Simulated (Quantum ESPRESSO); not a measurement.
Consider SrAs2O6 (P-31m).

```cif
data_structure
_symmetry_space_group_name_H-M 'P 1'
_symmetry_Int_Tables_number 1
_cell_length_a 4.8785
_cell_length_b 4.8785
_cell_length_c 5.4511
_cell_angle_alpha 90.000
_cell_angle_beta 90.000
_cell_angle_gamma 120.000
_cell_volume 112.35
loop_
_atom_site_label
_atom_site_type_symbol
_atom_site_fract_x
_atom_site_fract_y
_atom_site_fract_z
_atom_site_occupancy
Sr1 Sr 0.00000 0.00000 0.00000 1
As2 As 0.66667 0.33333 0.50000 1
As3 As 0.33333 0.66667 0.50000 1
O4 O 0.61645 0.00000 0.69060 1
O5 O 0.38355 0.00000 0.30940 1
O6 O 0.61645 0.61645 0.30940 1
O7 O 0.38355 0.38355 0.69060 1
O8 O 0.00000 0.38355 0.30940 1
O9 O 0.00000 0.61645 0.69060 1
```

Absorber: atom 4, with 2 As at 1.84 Å (bent, 100°, site symmetry m). Method: Quantum ESPRESSO XSpectra, LDA, full core hole (charged cell), 9-atom cell with 4.9 Å between holes, 5×5×4 k points, dipole transitions, Lorentzian half width 0.3 eV up to 4 eV, rising linearly to 2.5 eV at 25 eV (counted from xe0, 1.4 eV below the zero used here).

Question: What does the O K edge look like?

Main maxima up to 24 eV above the zero (height): 1.6 eV (2.56) and 7.0 eV (2.02). A K edge sees empty p states on the absorber. The total-energy difference plus the lowest empty eigenvalue puts the zero at 534.63 eV. One term is added: -8.83 eV, since the hole is spin-paired here and a spin-polarised one costs that much less in the free atom (computed apart). The photon energy is then 525.80 eV. The functional and the charged cell's background leave an error in such absolute values: in the free atom LDA prices this hole 4.1 eV below PBE (computed apart), and PBE is itself good to a few eV.

The O K spectrum (energy from the lowest empty level; intensity scaled to a mean of 1 over the first 20 eV; the points at xe0, where the cut of filled states can leave a spike, are interpolated; polarised curves are means over the symmetry-equivalent atoms):

```tsv
E (eV)	isotropic	ε ⊥ c	ε ∥ c
-2.00	0.06	0.06	0.04
-1.25	0.09	0.10	0.06
-0.50	0.16	0.18	0.12
0.25	0.53	0.60	0.40
1.00	2.15	2.66	1.12
1.75	2.39	2.62	1.93
2.50	0.47	0.51	0.40
3.25	0.30	0.31	0.27
4.00	0.48	0.47	0.50
4.75	1.00	0.94	1.12
5.50	1.40	1.39	1.40
6.25	1.80	1.87	1.66
7.00	2.02	2.13	1.80
7.75	1.87	1.88	1.85
8.50	1.63	1.61	1.65
9.25	1.34	1.38	1.26
10.00	1.08	1.12	1.02
10.75	0.97	0.99	0.94
11.50	0.88	0.88	0.89
12.25	0.78	0.75	0.85
13.00	0.71	0.67	0.80
13.75	0.66	0.62	0.73
14.50	0.63	0.60	0.68
15.25	0.61	0.60	0.65
16.00	0.59	0.57	0.63
16.75	0.57	0.55	0.62
17.50	0.56	0.53	0.61
18.25	0.55	0.52	0.60
19.00	0.55	0.52	0.60
19.75	0.55	0.53	0.60
20.50	0.56	0.54	0.60
21.25	0.57	0.55	0.61
22.00	0.59	0.57	0.62
22.75	0.60	0.58	0.64
23.50	0.62	0.60	0.65
24.25	0.64	0.62	0.67
25.00	0.66	0.65	0.68
25.75	0.68	0.67	0.68
26.50	0.69	0.70	0.68
27.25	0.70	0.71	0.68
28.00	0.70	0.71	0.67
28.75	0.69	0.71	0.66
29.50	0.68	0.69	0.64
30.25	0.66	0.67	0.63
31.00	0.63	0.64	0.60
31.75	0.60	0.62	0.58
```

The holes are only 4.9 Å apart, so the shape is probably not converged with cell size; no larger cell was run here. Lifetime broadening is put in by hand, and intensities beyond about 20 eV depend on it and on the partial waves; weight that the partial waves miss at high energy is lost. The structure is a computed Materials Project entry and may be a hypothetical form.

What the underlying runs cost (LDA, SrAs2O6, 9 atoms, cutoff 50 Ry), on shared hosts:

| program | run | k-mesh | core hole | hardware | wall time |
| --- | --- | --- | --- | --- | --- |
| Quantum ESPRESSO's pw.x | SCF | 6×6×5 | – | 4 MPI ranks of Intel Xeon Platinum 8559C (Emerald Rapids) | 45 s |
| Quantum ESPRESSO's pw.x | SCF | 4×4×4 | FCH | 4 MPI ranks of Intel Xeon Platinum 8559C (Emerald Rapids) | 22 s |
| Quantum ESPRESSO's xspectra.x | a stored spectrum broadened anew | 5×5×4 | FCH | 1 thread of Intel Xeon Platinum 8559C (Emerald Rapids) | 4.9 s |

Each time is that of one step. Some steps read the files of earlier runs, which need not all be listed here.

[Banner, clock and machine lines of the logs are left out without a mark of their own.]

[Logs are printed without paths, hosts, clocks, repeated set-up lines and the standing remarks that a program may print on its own settings, such as how far it seeks lower states.]

[Hosts, paths, dates, database ids (printed as entryN), source tags and the programs' standing remarks are cut or masked in the printed files.]

[Lists of maxima count a maximum above −3 eV only where it reaches 4 % of the highest in the window and stands out from its surroundings by 2 % of it (1.5 % where it reaches 55 %); shoulders and weaker maxima are passed over, and of the rest the first, up to two pre-edge ones and the few strongest are named.]

[This study's Quantum ESPRESSO runs used version 7.5.]
